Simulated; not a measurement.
# Angle-resolved view of monolayer T-SiTe2, part 2 of 2

Wanted: the bands by layer, the work function or ionisation potential, and valence spectra of monolayer T-SiTe2.

DFT, r2SCAN, plane-wave PAW, default files, scalar-relativistic (the session's first sound run).

So far: The structure; Relaxation; Layer-resolved bands, DOS and potential.

## 3. Layer-resolved bands, DOS and potential (continued)

The intensity has structure finer than the step of the table below, so its rows give means over 0.5 eV, whole bins alone (the curve runs from -14.4 to 1.43 eV). Peaks (eV: height): Si K-beta -10.68: 26.3, -3.38: 100.0; Si K-beta, E along x -10.97: 28.2, -3.08: 116; Si K-beta, E along y -10.97: 28.2, -3.08: 116; Si K-beta, E along z -10.38: 30.2, -3.88: 89.2, -2.08: 114; Si L2,3 -11.88: 23.4, -7.47: 99.6, -0.47: 14.9.

Shapes are the site's partial DOS without matrix elements, which overweights lines from ligand s bands. Table of intensity by emission energy less the core level's binding energy, zero at the Fermi level; means over each step; values in % of the unpolarised maximum:

| emission energy less the core level's binding energy (eV) | Si K-beta | Si K-beta, E along x | Si K-beta, E along y | Si K-beta, E along z | Si L2,3 |
| --- | --- | --- | --- | --- | --- |
| -14.0 | 2.29 | 2.75 | 2.75 | 1.36 | 2.59 |
| -13.5 | 3.26 | 4.02 | 4.02 | 1.75 | 4.41 |
| -13.0 | 5.07 | 6.43 | 6.43 | 2.35 | 9.06 |
| -12.5 | 8.39 | 10.9 | 10.9 | 3.37 | 17.6 |
| -12.0 | 13.4 | 17.4 | 17.4 | 5.32 | 22.8 |
| -11.5 | 19.3 | 24.2 | 24.2 | 9.48 | 21.0 |
| -11.0 | 24.6 | 27.8 | 27.8 | 18.4 | 16.7 |
| -10.5 | 25.4 | 23.8 | 23.8 | 28.5 | 12.7 |
| -10.0 | 18.2 | 15.5 | 15.5 | 23.8 | 8.38 |
| -9.5 | 10.2 | 8.96 | 8.96 | 12.8 | 6.60 |
| -9.0 | 6.40 | 6.01 | 6.01 | 7.19 | 8.40 |
| -8.5 | 4.98 | 5.03 | 5.03 | 4.89 | 17.0 |
| -8.0 | 4.94 | 5.42 | 5.42 | 3.99 | 47.0 |
| -7.5 | 5.83 | 6.84 | 6.84 | 3.79 | 91.2 |
| -7.0 | 6.98 | 8.43 | 8.43 | 4.08 | 72.1 |
| -6.5 | 8.17 | 9.87 | 9.87 | 4.76 | 64.2 |
| -6.0 | 8.61 | 9.83 | 9.83 | 6.16 | 37.4 |
| -5.5 | 10.8 | 11.5 | 11.5 | 9.31 | 37.2 |
| -5.0 | 16.9 | 16.6 | 16.6 | 17.6 | 19.4 |
| -4.5 | 37.8 | 34.8 | 34.8 | 43.6 | 6.69 |
| -4.0 | 77.6 | 75.1 | 75.1 | 82.6 | 3.74 |
| -3.5 | 98.2 | 108 | 108 | 77.7 | 2.85 |
| -3.0 | 97.6 | 113 | 113 | 66.2 | 2.33 |
| -2.5 | 88.9 | 88.6 | 88.6 | 89.5 | 1.73 |
| -2.0 | 83.1 | 69.2 | 69.2 | 111 | 1.63 |
| -1.5 | 59.0 | 46.2 | 46.2 | 84.5 | 3.33 |
| -1.0 | 27.4 | 22.6 | 22.6 | 36.7 | 3.00 |
| -0.5 | 19.6 | 13.5 | 13.5 | 31.4 | 12.5 |
| 0.0 | 15.0 | 9.25 | 9.25 | 25.5 | 7.22 |
| 0.5 | 6.25 | 4.65 | 4.65 | 9.09 | 0.682 |
| 1.0 | 3.63 | 3.04 | 3.04 | 4.70 | 0.421 |

Recipe: projected DOS times atomic cross section and asymmetry factor (linear light, 10° from the polarisation), occupied states only, Fermi edge at 300 K, a Lorentzian width of 0.05 eV growing by 0.08 eV per eV of binding energy, and a resolution of 0.35 eV. Each atom is damped by exp[−depth/(λ cos θ)], θ = 0° from the normal, λ from the universal curve. Curves are cut 10 eV under the photon energy, above any shell that the free atom's threshold puts out of reach, or at the lower edge of the window: 11.2 eV at 21.2 eV, 14.4 eV at 150 eV, 14.4 eV at 400 eV, 14.4 eV at 1486.7 eV and 14.4 eV at 9251.7 eV. Matrix elements of the solid and inelastic losses aren't modelled, nor non-dipole terms, which matter above 3 keV.

Share of each shell in the spectrum's area (%), by photon energy:

| shell | 21.2 eV | 150 eV | 400 eV | 1486.7 eV | 9251.7 eV |
| --- | --- | --- | --- | --- | --- |
| Te 5s | 0.5 | 35.1 | 34.2 | 35.9 | 56.4 |
| Te 5p | 96.4 | 19.0 | 41.3 | 53.7 | 39.3 |
| Si 3s | 1.4 | 20.3 | 14.3 | 8.8 | 4.2 |
| Si 3p | 1.8 | 25.6 | 10.2 | 1.7 | 0.1 |

Cross sections used, in Mb an electron:

| shell | 21.2 eV | 150 eV | 400 eV | 1486.7 eV | 9251.7 eV |
| --- | --- | --- | --- | --- | --- |
| Te 5s | 0.034 | 0.027 | 0.0072 | 8.4e-4 | 2.5e-5 |
| Te 5p | 1.4 | 0.013 | 0.0048 | 6.2e-4 | 9.8e-6 |
| Si 3s | 0.13 | 0.041 | 0.0078 | 5.3e-4 | 4.8e-6 |
| Si 3p | 0.15 | 0.034 | 0.0038 | 8.8e-5 | 1.4e-7 |

Regions along c: top from 10.6 to 15.1 Å, middle from 8.4 to 10.2 Å. The top region's edge passes close to a layer, so the weights are only a guide.

States with weight above 0.08 nearest the zero at K of the zone, within the window kept, -7.9 to 5.1 eV (levels that the program groups as degenerate share a row):

| E (eV) | weight, total | weight, top | weight, middle |
| --- | --- | --- | --- |
| -7.95 | 1.00 | 0.06 | 0.69 |
| -3.71 | 2.00 | 0.42 | 0.83 |
| -3.11 | 1.00 | 0.22 | 0.26 |
| -0.32 | 2.00 | 0.60 | 0.55 |
| 1.52 | 1.00 | 0.29 | 0.28 |
| 4.45 | 2.00 | 0.31 | 1.19 |

States with weight above 0.08 nearest the zero at Γ of the zone, within the window kept, -7.9 to 5.1 eV (levels that the program groups as degenerate share a row):

| E (eV) | weight, total | weight, top | weight, middle |
| --- | --- | --- | --- |
| -5.01 | 1.00 | 0.26 | 0.42 |
| -1.39 | 2.00 | 0.28 | 1.04 |
| -0.81 | 2.00 | 0.42 | 0.66 |
| -0.19 | 1.00 | 0.28 | 0.34 |
| -0.03 | 1.00 | 0.14 | 0.56 |
| 1.79 | 1.00 | 0.12 | 0.49 |
| 3.11 | 2.00 | 0.42 | 0.82 |

States with weight above 0.08 nearest the zero at M of the zone, within the window kept, -7.9 to 5.1 eV (levels that the program groups as degenerate share a row):

| E (eV) | weight, total | weight, top | weight, middle |
| --- | --- | --- | --- |
| -7.44 | 1.00 | 0.12 | 0.57 |
| -4.15 | 1.00 | 0.22 | 0.34 |
| -3.11 | 1.00 | 0.13 | 0.53 |
| -1.82 | 1.00 | 0.27 | 0.35 |
| -0.60 | 1.00 | 0.21 | 0.49 |
| -0.39 | 1.00 | 0.28 | 0.19 |
| 0.18 | 1.00 | 0.30 | 0.24 |
| 3.40 | 1.00 | 0.21 | 0.34 |
| 4.82 | 1.00 | 0.24 | 0.45 |

The largest force component on a free atom is 0.036 eV/Å, a little over the usual target of 0.03 eV/Å. At the Fermi level the DOS is 3.43 states/eV a cell, and on the broadened curves Te 5p holds 92 % of the total there.

## 4. With spin–orbit coupling

This step: DFT, r2SCAN, plane-wave PAW, default files, with spin-orbit coupling.

Spin–orbit coupling splits and shifts levels of heavy atoms, so the bands are solved again with spinors.

input.yaml reads:

```yaml
crystal:
  lattice:
    - [4.2799999999, 0.0, 0.0]
    - [-2.1399999999, 3.7065887281, 0.0]
    - [0.0, 0.0, 18.5563]
  atoms:
    - { symbol: Te, position: [0.3333333333, 0.6666666667, 0.5765897762] }
    - { symbol: Si, position: [0.0, 0.0, 0.5] }
    - { symbol: Te, position: [0.6666666667, 0.3333333333, 0.4234102238] }
kpoints:
  mp_grid: { grid: [6, 6, 1] }
  band_path:
    path:
      - [0.3333333333333, 0.3333333333333, 0.0]
      - [0.0, 0.0, 0.0]
      - [0.5, 0.0, 0.0]
      - [0.3333333333333, 0.3333333333333, 0.0]
    npoints: 20
scf:
  occupations: { method: fermi_dirac, width: 0.02 }
  n_extra_bands: 16
hamiltonian:
  xc: r2scan
  pseudopotentials: { kind: paw_fr }
output:
  forces: true
  write_potential: true
  volumetric_format: []
  fatbands: true
magnetization:
  noncollinear: true
  spin_orbit: true
```

On the command line:

```
$ dft run input.yaml --threads 2 --pin off --max-ram 4096MiB --backend cpu --events-out ev --progress --plain --runs-dir out
```

Run time: 3.4 min. Hardware: 2 threads of Arm Neoverse V2, shared host; peak memory 2 GiB; 6.7 min of CPU time.

This step gave:

| Item | Value |
| --- | --- |
| free energy | -14604.7848 eV |
| energy at zero smearing | -14604.7836 eV |
| smearing term TS | 0.002414 eV |
| Fermi energy | -1.756 eV |
| gap by band count | 0.07797 eV |
| gap on the path | 0.02 eV |
| ionisation potential, upper face | 5.686 eV |
| upper vacuum level less the lowest empty level (Kohn–Sham affinity) | 5.666 eV |
| ionisation potential, lower face | 5.686 eV |

The electronic bands at the labelled points (eV, zero at the Fermi level; v1 is the highest filled band, c1 the lowest empty one):

| point | v4 | v3 | v2 | v1 | c1 | c2 | c3 | c4 |
| --- | --- | --- | --- | --- | --- | --- | --- | --- |
| K | -0.44 | -0.44 | -0.28 | -0.28 | 1.50 | 1.50 | 4.42 | 4.42 |
| halfway | -0.87 | -0.87 | -0.06 | -0.06 | 1.14 | 1.14 | 3.16 | 3.16 |
| Γ | -0.56 | -0.56 | -0.19 | -0.19 | 0.01 | 0.01 | 1.77 | 1.77 |
| halfway | -0.60 | -0.60 | -0.09 | -0.09 | 0.96 | 0.96 | 2.95 | 2.95 |
| M | -0.89 | -0.89 | -0.28 | -0.28 | 0.24 | 0.24 | 3.37 | 3.37 |
| halfway | -0.64 | -0.64 | -0.19 | -0.19 | 0.82 | 0.82 | 4.07 | 4.07 |
| K | -0.44 | -0.44 | -0.28 | -0.28 | 1.50 | 1.50 | 4.42 | 4.42 |

The path shows an indirect gap of 0.02 eV (valence top between K and Γ, conduction bottom at Γ). The least direct gap is 0.20 eV.

## 5. Spin texture

Spinor states on a small grid round the zone centre. With an inversion centre and no moments every level is a pair of opposite spins, so no net spin is expected.

input.yaml, the sections that differ from step 4:

```yaml
kpoints:
  mp_grid: { grid: [6, 6, 1] }
  band_path:
    path:
      - [-0.1021775, -0.0373996, 0.0]
      - [-0.0766331, -0.0501717, 0.0]
      - [-0.0510887, -0.0629439, 0.0]
      - [-0.0255444, -0.0757161, 0.0]
      - [0.0, -0.0884883, 0.0]
      - [0.0255444, -0.1012605, 0.0]
      # [... 73 more points ...]
      - [0.0766331, 0.0501717, 0.0]
      - [0.1021775, 0.0373996, 0.0]
    npoints: 1
# crystal, scf, hamiltonian, output, magnetization: as in step 4
```

The job ended after 3.8 min (2 threads; peak memory 2.2 GiB; 7.6 min of CPU time).

The spin that the program lists for each member of a degenerate pair is arbitrary, and the pair's sum vanishes, so no texture is drawn.

## 6. What came out

* work function: 5.73 eV

What this shows: The Fermi level of monolayer T-SiTe2 lies 5.73 eV below the vacuum. At 21.2 eV the valence spectrum has its highest listed peaks within 10.8 eV at 0.3 eV (Te 5p), 2.1 eV (Te 5p), 3.0 eV (Te 5p) and 3.5 eV (Te 5p). At 1486.7 eV the valence spectrum has its highest listed peaks within 13 eV at 0.3 eV (Te 5p), 2.1 eV (Te 5p), 3.0 eV (Te 5p), 3.5 eV (Te 5p) and 10.4 eV (Te 5s). The shell named is the one with most of the intensity, cross sections included, not always the one with most states there. In the main run, from 1486.7 eV towards hard X-rays the Te 5s share grows by 21 points, as its cross section falls more slowly with photon energy than those of the shells it gains on. The in-plane lattice is the parent's, not this functional's own. Where the run itself named no band edges, the ionisation potential and affinity are read from the edges along the path. Small or evenly spaced maxima in the DOS and spectra can be ripples of the k-mesh.

[Logs are printed without paths, hosts, clocks, repeated set-up lines and the standing remarks that a program may print on its own settings, such as how far it seeks lower states.]

[Hosts, paths, dates, database ids (printed as entryN), source tags and the programs' standing remarks are cut or masked in the printed files.]

[Maps of the electrostatic potential energy from the program leave out the sawtooth potential of an applied field or a dipole correction, so their vacuum need not be flat; work functions include it.]
